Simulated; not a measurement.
## Charge state 0 of C_N in AlN (P6_3mc)

Aim: the structure, spin and electronic states of C_N in AlN (P6_3mc) with charge 0. The model is a cell of 72 host atoms with 1 N taken out and 1 C put in.

Program: an electronic-structure code. Level of theory: plane-wave PAW DFT, r2SCAN and PBEsol; relaxation and single points of a defect supercell. Results are calculated unless marked as measured.

## Step 1: The starting structure

The cell holds 72 atoms: 36 Al, 35 N and 1 C. Cell: a = 9.320 Å, b = 9.320 Å, c = 9.957 Å, α = 90.0°, β = 90.0°, γ = 120.0°. It derives from AlN (space group P6_3mc). Nearest the centre at fractional (0.556, 0.444, 0.440): C35 at 0.00 Å, Al26 at 1.89 Å, Al58 at 1.89 Å, Al34 at 1.89 Å, Al33 at 1.90 Å, N32 at 3.07 Å, N28 at 3.07 Å, N64 at 3.07 Å.

Structure file:

```xyz
72
Lattice="9.3201 0.0000 0.0000 -4.6600 8.0714 0.0000 0.0000 0.0000 9.9571" Properties=species:S:1:pos:R:3 pbc="T T T"
Al    1.5533    0.8968    2.4853
Al    0.0000    1.7937    4.9746
N     1.5533    0.8968    4.3851
N     0.0000    1.7937    1.8958
Al    1.5533    0.8968    7.4639
Al    0.0000    1.7937    9.9532
N     1.5533    0.8968    9.3637
N     0.0000    1.7937    6.8744
Al    0.0000    3.5873    2.4853
Al   -1.5533    4.4841    4.9746
N     0.0000    3.5873    4.3851
N    -1.5533    4.4841    1.8958
Al    0.0000    3.5873    7.4639
Al   -1.5533    4.4841    9.9532
N     0.0000    3.5873    9.3637
N    -1.5533    4.4841    6.8744
Al   -1.5533    6.2778    2.4853
Al   -3.1067    7.1746    4.9746
N    -1.5533    6.2778    4.3851
N    -3.1067    7.1746    1.8958
Al   -1.5533    6.2778    7.4639
Al   -3.1067    7.1746    9.9532
N    -1.5533    6.2778    9.3637
N    -3.1067    7.1746    6.8744
Al    4.6600    0.8968    2.4853
Al    3.1067    1.7937    4.9746
N     4.6600    0.8968    4.3851
N     3.1067    1.7937    1.8958
Al    4.6600    0.8968    7.4639
Al    3.1067    1.7937    9.9532
N     4.6600    0.8968    9.3637
N     3.1067    1.7937    6.8744
Al    3.1067    3.5873    2.4853
Al    1.5533    4.4841    4.9746
C     3.1067    3.5873    4.3851
N     1.5533    4.4841    1.8958
Al    3.1067    3.5873    7.4639
Al    1.5533    4.4841    9.9532
N     3.1067    3.5873    9.3637
N     1.5533    4.4841    6.8744
Al    1.5533    6.2778    2.4853
Al    0.0000    7.1746    4.9746
N     1.5533    6.2778    4.3851
N     0.0000    7.1746    1.8958
Al    1.5533    6.2778    7.4639
Al    0.0000    7.1746    9.9532
N     1.5533    6.2778    9.3637
N     0.0000    7.1746    6.8744
Al    7.7667    0.8968    2.4853
Al    6.2134    1.7937    4.9746
N     7.7667    0.8968    4.3851
N     6.2134    1.7937    1.8958
Al    7.7667    0.8968    7.4639
Al    6.2134    1.7937    9.9532
N     7.7667    0.8968    9.3637
N     6.2134    1.7937    6.8744
Al    6.2134    3.5873    2.4853
Al    4.6600    4.4841    4.9746
N     6.2134    3.5873    4.3851
N     4.6600    4.4841    1.8958
Al    6.2134    3.5873    7.4639
Al    4.6600    4.4841    9.9532
N     6.2134    3.5873    9.3637
N     4.6600    4.4841    6.8744
Al    4.6600    6.2778    2.4853
Al    3.1067    7.1746    4.9746
N     4.6600    6.2778    4.3851
N     3.1067    7.1746    1.8958
Al    4.6600    6.2778    7.4639
Al    3.1067    7.1746    9.9532
N     4.6600    6.2778    9.3637
N     3.1067    7.1746    6.8744
```

The host's dielectric constants go in as inputs: (4.48, 4.48, 4.71) for the electrons alone, (8.13, 8.13, 9.66) with the ions, from a response run on this crystal (DFPT, PBEsol) at that run's own cell.

The cell's shortest repeat is 9.3 Å.

The total moment is held at 1 μB.

## Step 2: Relaxation, r2SCAN

Each atom starts 0.05 Å or so off its site in a random direction: a symmetric start keeps its symmetry, and would miss off-centre moves and Jahn–Teller distortions. Forces are taken at one point at (¼, ¼, ¼). The electron count is odd, so at least one spin is unpaired; this run locks the moment at 1 μB.

q0_M1.relax/input.yaml

```yaml
crystal:
  lattice:
    - [9.32008818, 9.0e-08, 0.0]
    - [-4.66004417, 8.07143309, 0.0]
    - [0.0, 0.0, 9.95712071]
  atoms:
    - { symbol: Al, position: [0.22222222, 0.11111111, 0.24960226] }
    - { symbol: Al, position: [0.11111111, 0.22222222, 0.49960226] }
    - { symbol: "N", position: [0.22222222, 0.11111111, 0.44039774] }
    - { symbol: "N", position: [0.11111111, 0.22222222, 0.19039774] }
    - { symbol: Al, position: [0.22222222, 0.11111111, 0.74960226] }
    - { symbol: Al, position: [0.11111111, 0.22222222, 0.99960226] }
    - { symbol: "N", position: [0.22222222, 0.11111111, 0.94039774] }
    - { symbol: "N", position: [0.11111111, 0.22222222, 0.69039774] }
    - { symbol: Al, position: [0.22222222, 0.44444444, 0.24960226] }
    - { symbol: Al, position: [0.11111111, 0.55555556, 0.49960226] }
    - { symbol: "N", position: [0.22222222, 0.44444444, 0.44039774] }
    - { symbol: "N", position: [0.11111111, 0.55555556, 0.19039774] }
    - { symbol: Al, position: [0.22222222, 0.44444444, 0.74960226] }
    - { symbol: Al, position: [0.11111111, 0.55555556, 0.99960226] }
    - { symbol: "N", position: [0.22222222, 0.44444444, 0.94039774] }
    - { symbol: "N", position: [0.11111111, 0.55555556, 0.69039774] }
    - { symbol: Al, position: [0.22222222, 0.77777778, 0.24960226] }
    - { symbol: Al, position: [0.11111111, 0.88888889, 0.49960226] }
    - { symbol: "N", position: [0.22222222, 0.77777778, 0.44039774] }
    - { symbol: "N", position: [0.11111111, 0.88888889, 0.19039774] }
    - { symbol: Al, position: [0.22222222, 0.77777778, 0.74960226] }
    - { symbol: Al, position: [0.11111111, 0.88888889, 0.99960226] }
    - { symbol: "N", position: [0.22222222, 0.77777778, 0.94039774] }
    - { symbol: "N", position: [0.11111111, 0.88888889, 0.69039774] }
    - { symbol: Al, position: [0.55555556, 0.11111111, 0.24960226] }
    - { symbol: Al, position: [0.44444444, 0.22222222, 0.49960226] }
    - { symbol: "N", position: [0.55555556, 0.11111111, 0.44039774] }
    - { symbol: "N", position: [0.44444444, 0.22222222, 0.19039774] }
    - { symbol: Al, position: [0.55555556, 0.11111111, 0.74960226] }
    - { symbol: Al, position: [0.44444444, 0.22222222, 0.99960226] }
    - { symbol: "N", position: [0.55555556, 0.11111111, 0.94039774] }
    - { symbol: "N", position: [0.44444444, 0.22222222, 0.69039774] }
    - { symbol: Al, position: [0.55555556, 0.44444444, 0.24960226] }
    - { symbol: Al, position: [0.44444444, 0.55555556, 0.49960226] }
    - { symbol: C, position: [0.55555556, 0.44444444, 0.44039774] }
    - { symbol: "N", position: [0.44444444, 0.55555556, 0.19039774] }
    - { symbol: Al, position: [0.55555556, 0.44444444, 0.74960226] }
    - { symbol: Al, position: [0.44444444, 0.55555556, 0.99960226] }
    - { symbol: "N", position: [0.55555556, 0.44444444, 0.94039774] }
    - { symbol: "N", position: [0.44444444, 0.55555556, 0.69039774] }
    - { symbol: Al, position: [0.55555556, 0.77777778, 0.24960226] }
    - { symbol: Al, position: [0.44444444, 0.88888889, 0.49960226] }
    - { symbol: "N", position: [0.55555556, 0.77777778, 0.44039774] }
    - { symbol: "N", position: [0.44444444, 0.88888889, 0.19039774] }
    - { symbol: Al, position: [0.55555556, 0.77777778, 0.74960226] }
    - { symbol: Al, position: [0.44444444, 0.88888889, 0.99960226] }
    - { symbol: "N", position: [0.55555556, 0.77777778, 0.94039774] }
    - { symbol: "N", position: [0.44444444, 0.88888889, 0.69039774] }
    - { symbol: Al, position: [0.88888889, 0.11111111, 0.24960226] }
    - { symbol: Al, position: [0.77777778, 0.22222222, 0.49960226] }
    - { symbol: "N", position: [0.88888889, 0.11111111, 0.44039774] }
    - { symbol: "N", position: [0.77777778, 0.22222222, 0.19039774] }
    - { symbol: Al, position: [0.88888889, 0.11111111, 0.74960226] }
    - { symbol: Al, position: [0.77777778, 0.22222222, 0.99960226] }
    - { symbol: "N", position: [0.88888889, 0.11111111, 0.94039774] }
    - { symbol: "N", position: [0.77777778, 0.22222222, 0.69039774] }
    - { symbol: Al, position: [0.88888889, 0.44444444, 0.24960226] }
    - { symbol: Al, position: [0.77777778, 0.55555556, 0.49960226] }
    - { symbol: "N", position: [0.88888889, 0.44444444, 0.44039774] }
    - { symbol: "N", position: [0.77777778, 0.55555556, 0.19039774] }
    - { symbol: Al, position: [0.88888889, 0.44444444, 0.74960226] }
    - { symbol: Al, position: [0.77777778, 0.55555556, 0.99960226] }
    - { symbol: "N", position: [0.88888889, 0.44444444, 0.94039774] }
    - { symbol: "N", position: [0.77777778, 0.55555556, 0.69039774] }
    - { symbol: Al, position: [0.88888889, 0.77777778, 0.24960226] }
    - { symbol: Al, position: [0.77777778, 0.88888889, 0.49960226] }
    - { symbol: "N", position: [0.88888889, 0.77777778, 0.44039774] }
    - { symbol: "N", position: [0.77777778, 0.88888889, 0.19039774] }
    - { symbol: Al, position: [0.88888889, 0.77777778, 0.74960226] }
    - { symbol: Al, position: [0.77777778, 0.88888889, 0.99960226] }
    - { symbol: "N", position: [0.88888889, 0.77777778, 0.94039774] }
    - { symbol: "N", position: [0.77777778, 0.88888889, 0.69039774] }
  host:
    repeats: [3, 3, 2]
    atoms:
      - { symbol: Al, position: [0.66666667, 0.33333333, 0.49920451] }
      - { symbol: Al, position: [0.33333333, 0.66666667, 0.99920451] }
      - { symbol: "N", position: [0.66666667, 0.33333333, 0.88079549] }
      - { symbol: "N", position: [0.33333333, 0.66666667, 0.38079549] }
basis:
  ecutwfc: 500
  xc_grid: 2
hamiltonian:
  xc: r2scan
kpoints:
  mp_grid: { grid: [1, 1, 1], shift: [0.25, 0.25, 0.25] }
magnetization:
  spin_polarized: true
  initial_magnetization: 1
  spin_locking: { lock_magnetization: hard }
scf:
  occupations: { method: fixed }
  max_iter: 100
output:
  forces: true
  charged_corrections:
    epsilon: [4.48, 4.48, 4.71]
    static_epsilon: [8.13, 8.13, 9.66]
    defect_position: [0.555556, 0.444444, 0.440398]
relax:
  f_tol: 0.02
  max_steps: 80
  random_displacement: { amplitude: 0.05, seed: 5747 }
checkpoint:
  write: "../q0_M1.relax.run"
  compress: false
  write_wavefunctions: true
  write_every: 100000
```

Launch:

```
> dft run input.yaml --threads 4 --pin off --max-ram 7536MiB --backend cpu --events-out ev --progress --plain --runs-dir out
```

Numbers of over 12 decimals in the logs are rounded to 6 here.

Output:

```text
[... repeated set-up lines and file paths are left out, and long positions are rounded to six places ...]
Warning: This run holds its total moment fixed (magnetization.spin_locking.lock_magnetization: hard) and mixes its density by anderson or broyden (scf.mixing.algorithm, typed or taken by auto). [...]
Engine: dft, aarch64-unknown-linux-gnu
Pseudopotentials: kind: paw
Pseudopotential: Al, paw, valence charge 3, recommended cutoff 500 eV (meta_gga), Al.paw
Pseudopotential: N, paw, valence charge 5, recommended cutoff 500 eV (meta_gga), N.paw
Pseudopotential: C, paw, valence charge 4, recommended cutoff 500 eV (meta_gga), C.paw
Functional definition: r2SCAN
  parameter k0 = 0.174
  parameter k1 = 0.065
  parameter a1 = 4.9479
  exchange = r2scan_x(k0 = k0, k1 = k1, a1 = a1)
  correlation = r2scan_c
Crystal: 72 atoms, lattice volume = 749.039 Å³
Basis set: ecut = 500 eV, 18913 PW (Γ), exchange–correlation on 144×144×150 points (8 copies of the dense FFT grid, shifted against one another)
Bands: 216, of which v1, the nominal top of the filled ones, is band 144 counted from 1 (143 counted from 0)
Symmetry: 1 space group operations
k-points: 1
Non-local potential: Al, projectors of the file, l = 0: 2, l = 1: 2, l = 2: 1
Non-local potential: N, projectors of the file, l = 0: 2, l = 1: 2, l = 2: 1
Non-local potential: C, projectors of the file, l = 0: 2, l = 1: 2, l = 2: 1
PAW form: soft (Blöchl's): semilocal exchange-correlation on the pseudo side does not see the compensation charge
PAW frozen core: Al, regenerated for the run's functional (the file was generated under x = pbe(κ = 0.804, μ = 0.219515), c = pbe(β = 0.066725))
PAW frozen core: N, regenerated for the run's functional (the file was generated under x = pbe(κ = 0.804, μ = 0.219515), c = pbe(β = 0.066725))
PAW frozen core: C, regenerated for the run's functional (the file was generated under x = pbe(κ = 0.804, μ = 0.219515), c = pbe(β = 0.066725))
PAW one-centre angular grid: Al, 302 points (default); XC on 160 Gauss nodes
PAW one-centre angular grid: N, 302 points (default); XC on 160 Gauss nodes
PAW one-centre angular grid: C, 302 points (default); XC on 239 of its mesh's 2573 points in the sphere
Initial density: superposition of atomic densities (chi_scale 0.1, normalization cell, long waves kept (reshape's long-wave potential 0.24 eV rms))
Starting moments: Σ|m| = 1 μB on 72 of 72 sites
Initial wavefunctions: pseudopotential atomic-orbital guess
Functional: x = r2scan, c = r2scan; τ floored in thin density (d = 2e-4 eV/Å³)
SCF iter   1: F=—  HF=-33324.134417 eV  |F-HF|=—  |Δ(HF+E_count)|=         —  Δρ=6.79e-2 (↑6.79e-2 ↓6.66e-2)  dr2=1.75e2  dr2_τ=5.12e0  dr2_m=2.71e-2  M=1.000 μB ∫|m|=1.001 μB  β_m=1.20  ethr=3.10e-3  ⟨swp⟩=6.0  Hψ=1492  notcnv=0  defer=132
preconditioner: auto → Resta (q_TF=auto, 2.325 Å⁻¹)  ε∞=3.3  [insulator: Δε(μ)=0.086 eV  Ē_g=15.143 eV  n_scr=156 (ndim 8)  ℏωp=23.0 eV  f_vac=0.000  ε∞_Penn≈3.3]
spin=Collinear: Resta preconditioning applied to the charge; magnetization (m = ρ↑ − ρ↓) channel mixes plain (no charge-response kernel on spin).
SCF iter   2: F=—  HF=-33289.922593 eV  |F-HF|=—  |Δ(HF+E_count)|=    3.42e1  Δρ=3.52e-2 (↑3.52e-2 ↓3.50e-2)  dr2=4.79e1  dr2_τ=4.39e-1  dr2_m=4.23e-2  M=1.000 μB ∫|m|=1.167 μB  β_m=1.20  ethr=3.10e-3  ⟨swp⟩=3.0  Hψ=752  notcnv=0  defer=140  κ⁻¹=1.0e0(r=1)
SCF iter   3: F=—  HF=-33285.101060 eV  |F-HF|=—  |Δ(HF+E_count)|=    4.82e0  Δρ=1.83e-2 (↑1.75e-2 ↓1.83e-2)  dr2=6.18e0  dr2_τ=6.83e-2  dr2_m=6.24e-2  M=1.000 μB ∫|m|=1.237 μB  β_m=1.20  ethr=3.10e-3  ⟨swp⟩=3.5  Hψ=834  notcnv=0  defer=136  κ⁻¹=7.5e-2(r=2)
SCF iter   4: F=—  HF=-33285.855967 eV  |F-HF|=—  |Δ(HF+E_count)|=   7.55e-1  Δρ=1.26e-2 (↑1.26e-2 ↓1.25e-2)  dr2=2.58e0  dr2_τ=3.54e-2  dr2_m=1.91e-3  M=1.000 μB ∫|m|=1.189 μB  β_m=1.20  ethr=2.15e-3  ⟨swp⟩=2.0  Hψ=675  notcnv=0  defer=139  κ⁻¹=7.5e-3(r=3)
SCF iter   5: F=—  HF=-33286.062656 eV  |F-HF|=—  |Δ(HF+E_count)|=   2.07e-1  Δρ=3.06e-3 (↑2.88e-3 ↓3.06e-3)  dr2=1.74e-1  dr2_τ=3.15e-3  dr2_m=5.52e-3  M=1.000 μB ∫|m|=1.187 μB  β_m=1.20  ethr=8.98e-4  ⟨swp⟩=2.0  Hψ=527  notcnv=0  defer=138  κ⁻¹=1.3e-3(r=4)
SCF iter   6: F=—  HF=-33286.093012 eV  |F-HF|=—  |Δ(HF+E_count)|=   3.04e-2  Δρ=1.63e-3 (↑1.33e-3 ↓1.63e-3)  dr2=5.00e-2  dr2_τ=5.60e-4  dr2_m=6.66e-4  M=1.000 μB ∫|m|=1.168 μB  β_m=1.20  ethr=6.07e-5  ⟨swp⟩=2.5  Hψ=670  notcnv=0  defer=141  κ⁻¹=3.5e-4(r=5)
SCF iter   7: F=—  HF=-33286.094903 eV  |F-HF|=—  |Δ(HF+E_count)|=   1.89e-3  Δρ=7.75e-4 (↑6.57e-4 ↓7.75e-4)  dr2=9.27e-3  dr2_τ=1.06e-4  dr2_m=2.58e-4  M=1.000 μB ∫|m|=1.166 μB  β_m=1.20  ethr=1.74e-5  ⟨swp⟩=3.0  Hψ=525  notcnv=0  defer=141  κ⁻¹=6.9e-5(r=6)
SCF iter   8: F=—  HF=-33286.095762 eV  |F-HF|=—  |Δ(HF+E_count)|=   8.59e-4  Δρ=5.50e-4 (↑4.74e-4 ↓5.50e-4)  dr2=5.13e-3  dr2_τ=3.51e-5  dr2_m=2.69e-5  M=1.000 μB ∫|m|=1.165 μB  β_m=1.20  ethr=3.23e-6  ⟨swp⟩=2.0  Hψ=523  notcnv=0  defer=141  κ⁻¹=9.9e-6(r=7)
SCF iter   9: F=—  HF=-33286.095612 eV  |F-HF|=—  |Δ(HF+E_count)|=   1.50e-4  Δρ=1.74e-4 (↑1.74e-4 ↓1.70e-4)  dr2=6.71e-4  dr2_τ=7.49e-6  dr2_m=1.80e-5  M=1.000 μB ∫|m|=1.164 μB  β_m=1.20  ethr=1.79e-6  ⟨swp⟩=2.0  Hψ=523  notcnv=0  defer=141  κ⁻¹=2.9e-6(r=8)
[...]
relax step   2: F+E_penalty+E_count = -33287.61707491 eV  Δ(F+E_penalty+E_count) = -1.521e0 eV  max|allowed force component| = 1.028e0 eV/Å  Δτ_max = 0.0758 Å  (8 SCF iters, dr2 threshold 1.00e-4 eV, accepted)
relax step   3: F+E_penalty+E_count = -33287.86655342 eV  Δ(F+E_penalty+E_count) = -2.495e-1 eV  max|allowed force component| = 1.891e0 eV/Å  Δτ_max = 0.2000 Å  (8 SCF iters, dr2 threshold 6.61e-5 eV, accepted)
relax step   4: F+E_penalty+E_count = -33288.18958057 eV  Δ(F+E_penalty+E_count) = -3.230e-1 eV  max|allowed force component| = 4.361e-1 eV/Å  Δτ_max = 0.1747 Å  (8 SCF iters, dr2 threshold 1.00e-4 eV, accepted)
relax step   5: F+E_penalty+E_count = -33288.20223050 eV  Δ(F+E_penalty+E_count) = -1.265e-2 eV  max|allowed force component| = 3.036e-2 eV/Å  Δτ_max = 0.0218 Å  (7 SCF iters, dr2 threshold 1.19e-5 eV, accepted)
[...]
relax step   6: F+E_penalty+E_count = -33288.20258124 eV  Δ(F+E_penalty+E_count) = -3.507e-4 eV  max|allowed force component| = 1.176e-2 eV/Å  Δτ_max = 0.0019 Å  (7 SCF iters, accepted)
NSCF: frozen V_eff on 1 k-points
the band table was solved once a step of the walk had ended and its energy, with any forces and stress, was formed, with the checks that follow a solve (2363 applications of the Hamiltonian). They found nothing against the state; [...]
iter 1 solved again at ethr=9.24e-12 eV; its pass at ethr=3.10e-3 eV (dr2=2.65e-8 eV) is discarded
SCF iter   1: F=—  HF=-33288.202581 eV  |F-HF|=—  |Δ(HF+E_count)|=         —  Δρ=1.29e-6 (↑1.11e-6 ↓1.29e-6)  dr2=2.65e-8  dr2_τ=1.64e-10  dr2_m=2.64e-10  M=1.000 μB ∫|m|=1.165 μB  β_m=1.20  ethr=9.24e-12  ⟨swp⟩=1.0  Hψ=1204  notcnv=0
SCF iter   2: F=-33288.202581 eV  HF=-33288.202581 eV  |F-HF|=3.65e-9  |Δ(HF+E_count)|=   4.90e-9  Δρ=1.00e-6 (↑8.77e-7 ↓1.00e-6)  dr2=1.63e-8  dr2_τ=9.21e-11  dr2_m=9.46e-11  M=1.000 μB ∫|m|=1.165 μB  ethr=9.24e-12  ⟨swp⟩=3.0  Hψ=836  notcnv=0
SCF 7 converged in 2 iterations: F = -33288.202581 eV  dr2 = 1.63e-8
NSCF: frozen V_eff on 1 k-points
the band table was solved once a step of the walk had ended and its energy, with any forces and stress, was formed, with the checks that follow a solve (1576 applications of the Hamiltonian). They found nothing against the state; [...]
SCF converged after 2 iterations
Stability not checked: this state was not tested for a lower state beside it, because the mixer in use, unlike msr1, does not test its closes by its own steps (another_mixer; see scf.mixing.algorithm and scf.lower_state_search)
Magnetization: 1.0000 μB (144.0000 up, 143.0000 down)
Absolute magnetization: 1.1678 μB (∫|ρ↑−ρ↓|, with the PAW one-centre terms)
Spin contamination: 0.0060 ħ² per cell (⟨S²⟩ above its minimum at these occupations)
Per-site moments (μB) at R_I (Å): [(-3.888751512130723e-5, 0.776552), (-6.054370425751897e-6, 0.778291), (-0.00175685, 0.769787), [... 69 left out ...]
Free energy (F): -33288.202581 eV
Harris-Foulkes:  -33288.202581 eV  (|F-HF|=3.65e-9)
Internal energy: -33288.202581 eV  (E = F + TS)
E sigma→0 (E₀):  -33288.202581 eV
Fermi energy:    7.213510 (↑ 7.056556, ↓ 7.213510) eV
--- Per-component energies (eV) ---
  E_band       = 417.959122
  E_kinetic    = 5740.112568
  E_local      = -7967.272896  (includes V_loc(G=0)·N_el)
  E_nonlocal   = 1938.852064
  E_hartree    = 2792.095304
  E_xc         = -3548.368714
  E_vxc        = -4272.643051  (∫ρ·V_xc dr)
  E_paw        = -21660.812919  (= ΣΔE_a)
  E_vpaw       = -833.955643  (= ΣTr[D̂ρ^β])
  E_aug_tail   = 0.000665  (compensation charges beyond the density's cutoff)
  E_vtau       = 228.674698  (kinetic-family band-sum trace: ∫τ·v_τ [+ j·A + Jᵃ·Aᵃ] dr)
  E_ewald      = -10579.585228
  E_core_change = -3.223424  (= ΣΔE_core)
  E_smearing   = -0.000000  (= −TS)
  E_closure    = -0.000000  (closes the sum)
  Σ components = -33288.202581   (vs F -33288.202581, Δ=0.00e0)
--- Forces (eV/Å), atoms counted from 1 ---
  atom   1  Al     0.00305427    -0.00027963     0.00510569
  atom   2  Al    -0.00186194     0.00038566     0.00254175
  [... 23 atoms left out ...]
  atom  26  Al     0.00152527     0.00998193     0.01210166
  [... 1 atom left out ...]
  atom  28  N      0.00032360     0.00087242     0.00375821
  [... 3 atoms left out ...]
  atom  32  N     -0.00057133    -0.00038564    -0.00125994
  atom  33  Al     0.00082292     0.00642384    -0.00764004
  atom  34  Al     0.00151131     0.00030410    -0.00299998
  atom  35  C     -0.00181532    -0.00668344    -0.00408472
  [... 4 atoms left out ...]
  atom  40  N      0.00230674     0.00089801    -0.00130815
  [... 17 atoms left out ...]
  atom  58  Al    -0.00103889    -0.00251921     0.00504172
  [... 1 atom left out ...]
  atom  60  N     -0.00070965    -0.00219923     0.00292693
  [... 3 atoms left out ...]
  atom  64  N     -0.00246705    -0.00103897    -0.00271226
  [... 8 atoms left out ...]
  max |Σ_I F_I| component: 2.47e-2 eV/Å
--- Band table (eV) ---
  k-point 0 ↑: bands = ["-8.7545", "-8.4453", "-8.4187", "-8.2997", [... 208 left out ...] "17.7468", "17.8101", "17.8240", "17.8793"]
  k-point 0 ↓: bands = ["-8.7442", "-8.4381", "-8.4027", "-8.2866", [... 208 left out ...] "17.7666", "17.8277", "17.8436", "17.9305"]
--- Relaxed structure (6 steps of the walk, 6 accepted, 0 SCFs on fresh bases) ---
  F+E_penalty+E_count = -33288.20258124 eV   max|allowed force component| = 1.176e-2 eV/Å
  atoms:
    - { symbol: Al, position: [0.222086, 0.110206, 0.249177] }
    - { symbol: Al, position: [0.111119, 0.223084, 0.499867] }
    [... 23 atoms left out ...]
    - { symbol: Al, position: [0.437505, 0.214723, 0.497436] }
    [... 1 atom left out ...]
    - { symbol: N, position: [0.444341, 0.218698, 0.188061] }
    [... 3 atoms left out ...]
    - { symbol: N, position: [0.444123, 0.221851, 0.689624] }
    - { symbol: Al, position: [0.559947, 0.440334, 0.244630] }
    - { symbol: Al, position: [0.440882, 0.559752, 0.506334] }
    - { symbol: C, position: [0.554387, 0.446980, 0.445684] }
    [... 4 atoms left out ...]
    - { symbol: N, position: [0.442945, 0.557879, 0.695897] }
    [... 17 atoms left out ...]
    - { symbol: Al, position: [0.786151, 0.563256, 0.497901] }
    [... 1 atom left out ...]
    - { symbol: N, position: [0.781777, 0.556252, 0.188181] }
    [... 3 atoms left out ...]
    - { symbol: N, position: [0.779266, 0.556857, 0.690042] }
    [... 8 atoms left out ...]
```

The job ended after 3.4 min (4 threads of Arm Neoverse V1, shared host; peak memory 2.7 GiB).

[end of part 1 of 2]

[Logs are printed without paths, hosts, clocks, repeated set-up lines and the standing remarks that a program may print on its own settings, such as how far it seeks lower states.]

[Hosts, paths, dates, database ids (printed as entryN), source tags and the programs' standing remarks are cut or masked in the printed files.]

[A defect's name tells the site on which it was built; relaxed atoms can leave that site.]

[For some hosts the program warned that the k-mesh of the response run may be too coarse for force constants and the static dielectric constant; such warnings are not shown here.]
